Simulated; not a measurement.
# The complex V_N-V_Al in AlN (F-43m) at charge 0, part 2 of 2

Wanted: the geometry of V_N-V_Al at charge 0 in AlN (F-43m), and the states that it brings. We take a cell of 54 host atoms with 1 N and 1 Al taken out.

Plane-wave PAW DFT, r2SCAN; relaxation and single points of a defect supercell.

So far: Set-up; Relaxing the atoms, r2SCAN.

### Step 3. Single point

Level of this step: plane-wave PAW DFT, r2SCAN; single point of a neutral defect supercell on the structure relaxed with r2SCAN; PAW set soft_1.

The relaxed structure is kept and the sampling changed to a 2×2×2 shifted mesh. This run also reports how far each state near the gap is spread, and the spin density at the nuclei.

The sampling is now a 2×2×2 shifted mesh.

Input file q0_M2.point/input.yaml:

```yaml
crystal:
  checkpoint: "../q0_M2.relax.run"
  host: checkpoint
basis:
  ecutwfc: 500
  xc_grid: 2
hamiltonian:
  xc: r2scan
  pseudopotentials: { kind: paw, paw: { folder: soft_1 } }
kpoints:
  mp_grid: { grid: [2, 2, 2], shift: [0.5, 0.5, 0.5] }
magnetization:
  spin_polarized: true
  initial_magnetization: 2
  spin_locking: { lock_magnetization: hard }
scf:
  occupations: { method: fermi_dirac, width: 0.01 }
  max_iter: 80
output:
  forces: true
  eigenvalues: true
  charged_corrections:
    epsilon: 4.64
    static_epsilon: 8.51
    defect_position: [0.375, 0.375, 0.541667]
  eigenstates: { localisation: true }
  populations: true
  efg: {}
  band_densities: [{ bands: [v1, v1] }, { bands: [c1, c1] }]
  write_density: true
  write_potential: true
  volumetric_format: npy
  elf: true
checkpoint:
  read: "../q0_M2.relax.run"
  write: "../q0_M2.point.run"
  compress: false
  write_wavefunctions: false
  write_every: 100000
```

The run is started by

```console
$ dft run input.yaml --threads 4 --pin off --max-ram 7536MiB --backend cpu --events-out ev --progress --plain --runs-dir out
```

Numbers of over 12 decimals in the logs are rounded to 6 here.

What it wrote:

```text
[...]
crystal.checkpoint: the structure is that of <dir>, a `relax` run, at its step 6: its result, under r2scan at a charge of 0 e; 52 atoms read, 0 with a starting moment; crystal.structure_sha256 for this input is
[...]
Crystal: 52 atoms, lattice volume = 563.102 Å³
Basis set: ecut = 500 eV, 14331 PW (Γ), exchange–correlation on 144×144×144 points (8 copies of the dense FFT grid, shifted against one another)
Bands: 157, of which v1, the nominal top of the filled ones, is band 104 counted from 1 (103 counted from 0)
Symmetry: 1 space group operations
[...]
k-points: 4 of 8 (time reversal used)
[...]
Stability of the state it starts from, as read at its close in the collinear treatment: not read, because the mixer in use, unlike msr1, does not test its closes by its own steps (another_mixer); its run was given moments
Starting moments: Σ|m| = 2 μB on 52 of 52 sites; this step starts from the density that it was given
[...]
SCF iter  13: F=-24131.247606 eV  HF=-24131.247606 eV  |F-HF|=2.36e-9  |Δ(HF+E_count)|=   6.61e-8  Δρ=1.88e-6 (↑1.37e-6 ↓1.88e-6)  dr2=5.75e-8  dr2_τ=4.51e-10  dr2_m=2.17e-9  M=2.000 μB ∫|m|=2.250 μB  ethr=4.81e-11  ⟨swp⟩=17.6  Hψ=9712  notcnv=0
SCF 1 converged in 13 iterations: F = -24131.247606 eV  dr2 = 5.75e-8
[...]
this state was not tested for a lower state beside it, because the mixer in use, unlike msr1, does not test its closes by its own steps (another_mixer; see scf.mixing.algorithm and scf.lower_state_search)
SCF converged after 13 iterations
Magnetization: 2.0000 μB (105.0000 up, 103.0000 down)
Absolute magnetization: 2.2542 μB (∫|ρ↑−ρ↓|, with the PAW one-centre terms)
[...]
Per-site moments (μB) at R_I (Å): [(4.66121573816883e-6, 0.779365), (-0.00119075, 0.774259), (6.21325819762113e-5, 0.774259), [... 49 left out ...]
Free energy (F): -24131.247606 eV
[...]
Internal energy: -24131.247591 eV  (E = F + TS)
E sigma→0 (E₀):  -24131.247598 eV
Entropy (-TS):   -0.000015 eV (-0.000 meV/atom)
Fermi energy:    7.724409 (↑ 8.826881, ↓ 7.724409) eV
[...]
--- Forces (eV/Å), atoms counted from 1 ---
  atom   1  Al     0.02442131     0.02911115     0.07684271
  atom   2  N     -0.00349850    -0.01004524    -0.12573129
  [... 7 atoms left out ...]
  atom  10  N     -0.04122952     0.01594251     0.04140206
  [... 1 atom left out ...]
  atom  12  N     -0.09499606     0.03895832     0.02491690
  [... 9 atoms left out ...]
  atom  22  N      0.01946378    -0.04380962     0.04108338
  [... 1 atom left out ...]
  atom  24  N      0.04043843    -0.09722499     0.02123912
  [... 2 atoms left out ...]
  atom  27  Al    -0.17230168    -0.17153779    -0.15058075
  atom  28  N     -0.10470151    -0.10893985    -0.13385142
  [... 2 atoms left out ...]
  atom  31  Al     0.19496081    -0.18019724     0.18669441
  [... 6 atoms left out ...]
  atom  38  N      0.03204189    -0.10266113     0.04407294
  atom  39  Al     0.04007220     0.09656573    -0.21995769
  [... 3 atoms left out ...]
  atom  43  Al    -0.18405546     0.20070752     0.18698672
  [... 9 atoms left out ...]
  max |Σ_I F_I| component: 5.24e-3 eV/Å
--- PAW observables at the nuclei: V_zz in 10²¹ V/m², potentials from the cell's mean, atoms counted from 1 ---
  [... 18 lines on atoms farther from the defect left out ...]
  atom  10  N  V_zz =    +1.195967   η = 0.2613   by run symmetry: allowed
            electrostatic potential = -515.812293 V   contact ρ = 1411.160111 e/Å³   contact ρ_s (e/Å³): all electrons +0.002750, valence +0.006578
  [... 2 lines on atoms farther from the defect left out ...]
  atom  12  N  V_zz =    +5.578398   η = 0.0109   by run symmetry: allowed
[...]
atom  22  N  V_zz =    +1.197566   η = 0.2592   by run symmetry: allowed
[...]
atom  24  N  V_zz =    +5.541230   η = 0.0114   by run symmetry: allowed
[...]
atom  27  Al V_zz =    +3.072878   η = 0.1455   by run symmetry: allowed
[...]
atom  28  N  V_zz =    +6.833226   η = 0.0206   by run symmetry: allowed
[...]
atom  31  Al V_zz =    +3.005854   η = 0.2063   by run symmetry: allowed
[...]
atom  38  N  V_zz =    +1.206544   η = 0.3159   by run symmetry: allowed
[...]
atom  39  Al V_zz =    -1.119338   η = 0.4946   by run symmetry: allowed
[...]
atom  43  Al V_zz =    +2.991222   η = 0.2093   by run symmetry: allowed
[...]
--- Band table (eV; the first three rows and the last of 8) ---
[...]
[... further k-points left out ...]
--- Löwdin populations: 52 sites ---
  site symbol       q [e]    m [muB]
     0     Al      1.8834     0.0002
     1      N      6.0538    -0.0013
  [... 7 atoms left out ...]
     9      N      6.0388     0.0035
  [... 1 atom left out ...]
    11      N      5.8815     0.5389
  [... 9 atoms left out ...]
    21      N      6.0388     0.0035
  [... 1 atom left out ...]
    23      N      5.8828     0.5360
  [... 2 atoms left out ...]
    26     Al      2.0997     0.0394
    27      N      5.8415     0.6331
  [... 2 atoms left out ...]
    30     Al      2.1038     0.0411
  [... 6 atoms left out ...]
    37      N      6.0376     0.0062
    38     Al      1.8919    -0.0165
  [... 3 atoms left out ...]
    42     Al      2.1043     0.0410
  [... 9 atoms left out ...]
  spilling = 0.008119 (of n_electrons = 208.000000)
--- Band densities, each state counted as filled ---
  window                                       electrons  max residual (eV)  cut levels
  bands: [v1, v1]                    1.000000 + 1.000000             2.7e-4           0
  bands: [c1, c1]                    1.000000 + 1.000000             2.7e-4           0
```

Wall time 3.2 min (4 threads of Arm Neoverse N1, shared host); peak memory 2.8 GiB.

Under r2SCAN at a 2×2×2 shifted mesh the largest force component on this structure is 0.23 eV/Å, so it isn't at rest in these settings.

From eigenstates.tsv, first k-point; energies on the run's zero. The participation number counts the atoms that a state is spread over, of 52; bands count from 0.

```tsv
spin	band	energy (eV)	occupation	participation	largest share on	share
down	97	5.940	1.00	25.0	N28	0.09
down	98	5.987	1.00	23.7	N52	0.08
down	99	6.087	1.00	32.2	N50	0.05
down	100	6.108	1.00	24.3	N28	0.09
down	101	6.577	1.00	6.9	N24	0.23
down	102	7.082	1.00	10.4	Al43	0.17
down	103	7.997	0.00	3.4	N28	0.52
down	104	8.090	0.00	3.7	N12	0.37
down	105	10.883	0.00	16.6	Al43	0.13
down	106	11.225	0.00	17.6	Al27	0.14
down	107	11.464	0.00	47.6	Al3	0.03
up	99	5.867	1.00	27.9	N28	0.06
up	100	6.023	1.00	28.4	N48	0.06
up	101	6.048	1.00	30.1	N50	0.06
up	102	6.172	1.00	8.3	N28	0.27
up	103	6.532	1.00	5.0	N24	0.30
up	104	6.893	1.00	9.5	Al43	0.18
up	105	10.767	0.00	14.5	Al27	0.15
up	106	11.124	0.00	14.1	Al27	0.15
up	107	11.419	0.00	47.6	Al3	0.03
up	108	11.609	0.00	44.2	Al27	0.05
up	109	11.639	0.00	41.9	Al31	0.05
```

Under r2SCAN at the first k-point of a 2×2×2 shifted mesh, the highest filled state is spin down, spread over 10 of 52 atoms, and the lowest empty one, 0.91 eV above it, is spin down, spread over 3 of 52 atoms.

Löwdin populations of the atoms near the centre, and their excess over far atoms of the same element, which can also hold differences between inequivalent host sites (the log counts sites from 0):

```tsv
atom	distance from the centre (Å)	electrons	excess
Al27	2.35	2.100	0.215
Al43	2.35	2.104	0.219
Al31	2.36	2.104	0.219
N24	2.56	5.883	-0.163
N12	2.57	5.882	-0.165
N28	2.61	5.841	-0.205
N22	3.21	6.039	-0.007
N38	3.21	6.038	-0.008
```

The largest moments in the atoms' spheres: N28 0.43, N12 0.36, N24 0.36, N46 0.05, N34 0.05, N52 0.05 μB.

Contact couplings A = (2/3) μ0 ge μB gN μN ρs / (2S h), for each element's most abundant magnetic isotope:

```tsv
atom	isotope	distance from the centre (Å)	contact spin density (e/Å³)	A (MHz)
N28	14N	2.61	0.650	15.6
N12	14N	2.57	0.595	14.2
N24	14N	2.56	0.594	14.2
Al25	27Al	3.93	-0.141	-12.2
Al45	27Al	3.23	-0.138	-11.9
Al33	27Al	3.24	-0.138	-11.9
Al7	27Al	3.91	-0.127	-11.0
Al19	27Al	3.91	-0.127	-10.9
Al27	27Al	2.35	0.126	10.9
Al17	27Al	3.23	-0.123	-10.6
```

Spin density in the ac plane at fractional y = 0.375, through the centre, with atoms of Al and N within 0.45 Å of it.

Ten even steps from '0' (-0.01 e/Å³) to '9' (0.44 e/Å³), each cell a mean:
```
00000000000000000000000000
00000000000000000000000000
00000000000000000000000000
10000000010110000000000001
21431000025221000000000001
11683000027921000001010000
00253100002630000000000000
00011000000110000000000000
00000000000000000000000000
00000000000000000000000000
00000000000000000000000000
00000000000000000000000000
00000000000000000000000000
00000000000000000000000000
00000000000000000000000000
00000000000000000000000000
00000000000000000000000000
00000000000000000000000000
00000000000000000000000000
00000000000000000000000000
00000000000000000000000000
00000000000000000000000000
00000000000000000000000000
00000000000000000000000000
```
Columns run along a (9.3 Å), rows up along c (9.3 Å). Atoms in or near the plane, at fractional coordinates: Al at (0.00, 0.00), N at (0.08, 0.09), Al at (0.00, 0.33), N at (0.09, 0.42), Al at (0.00, 0.67), N at (0.06, 0.76), Al at (0.33, 0.00), N at (0.42, 0.08), Al at (0.34, 0.33), N at (0.43, 0.76), Al at (0.67, 0.00), N at (0.75, 0.08), Al at (0.66, 0.33), N at (0.75, 0.42) and more.

Electrostatic potential energy in the ac plane at fractional y = 0.375, through the centre, with atoms of Al and N within 0.45 Å of it. With pseudopotentials it is smooth inside the atoms' cores, unlike the true potential.

Ten even steps from '_' (-28 eV) to '@' (13 eV), each cell a mean:
```
%%++**%%%%%%**++%%##++##%%%%##++**%%**++##%%%%##++##
++++++%%@@@@%%**++++++**%%@@%%##++++++++##%%@@%%**++
****##%%@@@@@@%%##****##%%@@@@%%##**++**##%%@@@@%%##
**==**%%@@@@@@@@@@##++++##@@@@@@%%%%****##%%@@@@@@%%
==__..**@@@@@@@@@@%%--__--##%%%%%%%%==__::##%%%%%%%%
**::__--%%@@@@@@@@@@++..__++##****##==____--####****
++++==++%%@@@@@@@@@@@@**==++**++++++**==..::**++++++
##++##%%@@@@@@@@@@@@@@@@%%%%**++####++**######++++%%
%%++**%%@@@@@@@@@@@@@@@@@@@@##++**%%**++##%%%%##++##
++++++%%@@@@@@@@@@@@@@@@@@@@%%##++++++++##%%@@%%**++
**++**%%@@@@@@@@@@@@@@@@@@@@@@%%##**++**##%%@@%%%%##
##++**%%%%@@@@@@@@@@@@@@@@@@@@@@%%%%**++##%%@@%%%%%%
##::..--##%%%%%%%%@@@@@@@@%%%%%%%%##--__::##%%%%%%%%
##--____==##**++**%%@@@@@@%%**++**##==____--##******
++++--..--**++++++++##@@@@%%++==++++++--..--**++++++
##++****####++**%%**++%%%%%%++++%%##++**######++++%%
%%++**%%%%%%**++%%%%++**%%%%##++##%%**++##%%%%**++##
++++++##%%%%%%++++++==**%%%%%%**++++++++##%%@@%%**++
**++**%%%%@@%%%%##++++##%%%%@@%%##**++**##%%@@@@%%##
##++**%%%%@@@@%%%%##++**%%@@@@@@%%%%**++##%%@@@@@@%%
##::__--%%%%%%%%%%++....++%%%%%%%%%%--__::##%%%%%%%%
##::____==##********..__..**##****##==____--##******
++++--..==**++++++++++::..++**==++++**==..--**++++++
##++########++##%%****######**++%%%%++**######++**%%
```
Columns run along a (9.3 Å; values clipped at the 3rd and 97th percentile), rows up along c (9.3 Å). Atoms in or near the plane, at fractional coordinates: Al at (0.00, 0.00), N at (0.08, 0.09), Al at (0.00, 0.33), N at (0.09, 0.42), Al at (0.00, 0.67), N at (0.06, 0.76), Al at (0.33, 0.00), N at (0.42, 0.08), Al at (0.34, 0.33), N at (0.43, 0.76), Al at (0.67, 0.00), N at (0.75, 0.08), Al at (0.66, 0.33), N at (0.75, 0.42) and more.

Valence density in the ac plane at fractional y = 0.375, through the centre, with atoms of Al and N within 0.45 Å of it. It is the smooth field of the valence electrons, not physical close to the nuclei.

Ten even steps from '_' (0.0 e/Å³) to '@' (3.1 e/Å³), each cell a mean:
```
____________________________________________________
____________________________________________________
::....____________..::..__________......__________..
--==--..__________::====::________..----::________..
==%%##--__________..++%%**::______::++%%**::..____..
--##%%++..__________--##%%==..____..==%%@@++::____..
..--++==..__________..::====::______::++##**--..____
__........______________......________..::--::..____
__________________________________________....______
____________________________________________________
......____________________________......____________
::----..__________________________..----::__________
::**%%++::________________________::++%%**::..______
::++@@@@==..______________________..==%%@@++::______
..--**##++::..____________________..::++##++--..____
__..::--::....________________________..::--::..____
________..________________________________..________
____________________________________________________
......__________........__________......____________
::==--..________..--==--..________::----::________..
--**%%++::______..--####==..______::++%%**::..____..
::**@@@@==..____..--##@@##--..____..==%%@@++::______
..--**##++::______..--****==..______::++##++--..____
__..::::::..________..::::::..________..::::::..____
```
Columns run along a (9.3 Å), rows up along c (9.3 Å). Atoms in or near the plane, at fractional coordinates: Al at (0.00, 0.00), N at (0.08, 0.09), Al at (0.00, 0.33), N at (0.09, 0.42), Al at (0.00, 0.67), N at (0.06, 0.76), Al at (0.33, 0.00), N at (0.42, 0.08), Al at (0.34, 0.33), N at (0.43, 0.76), Al at (0.67, 0.00), N at (0.75, 0.08), Al at (0.66, 0.33), N at (0.75, 0.42) and more.

From the caveats of place-levels on the r2SCAN run of this state at a 2×2×2 shifted mesh, each cut to its opening words:

- charge 0 (2 μB): the far atoms show a dipole or second moment of the defect's charge, for which the correction takes or leaves out 0.212 eV: further moments aren't read, and [...]
- charge 0 (2 μB): flagged: stability check not made

### Step 4. Outcome

| Item | Value |
| --- | --- |
| charge | 0 |
| total moment | 2.00 μB, locked in the input |
| energy gained in the first finished relaxation of this state as set up | 1.81 eV, from the randomly displaced start |
| largest displacement from the ideal sites | 0.24 Å |
| atoms nearest to the centre | Al 2.35, Al 2.35, Al 2.36, N 2.56, N 2.57, N 2.61 Å |
| highest filled state at the first k-point | spin down, spread over 10 of 52 atoms |
| lowest empty state at the first k-point | 0.91 eV above it, spin down, spread over 3 of 52 atoms |
| largest moment in an atom's sphere | 0.43 μB on N28 |

What this shows: At charge 0 the cell relaxes by 1.81 eV from its start (a figure that depends in part on that start) in its first finished relaxation; after the last one (r2SCAN) atoms stand up to 0.24 Å from the ideal sites; at the first k-point the highest filled state is spread over 10 of 52 atoms and the lowest empty one lies 0.91 eV above it. place-levels (r2SCAN) holds charge 0 at 0 μB (lowest) and 2 μB (0.00 eV over the lowest), and puts (+1/0) at 1.40 eV and (0/−1) at 1.87 eV above the valence top, with a gap of 3.92 eV. The energy fell by 1.808 eV from the randomly displaced start; against the sites as typed, N28 ends farthest off, by 0.24 Å, once the mean shift is taken out. Keep in mind: r2SCAN makes the gap too small and tends to spread out bound carriers; force components of up to 0.23 eV/Å remain in a run at the final settings.

[Logs are printed without paths, hosts, clocks, repeated set-up lines and the standing remarks that a program may print on its own settings, such as how far it seeks lower states.]

[Hosts, paths, dates, database ids (printed as entryN), source tags and the programs' standing remarks are cut or masked in the printed files.]

[A defect's name tells the site on which it was built; relaxed atoms can leave that site.]

[For some hosts the program warned that the k-mesh of the response run may be too coarse for force constants and the static dielectric constant; such warnings are not shown here.]
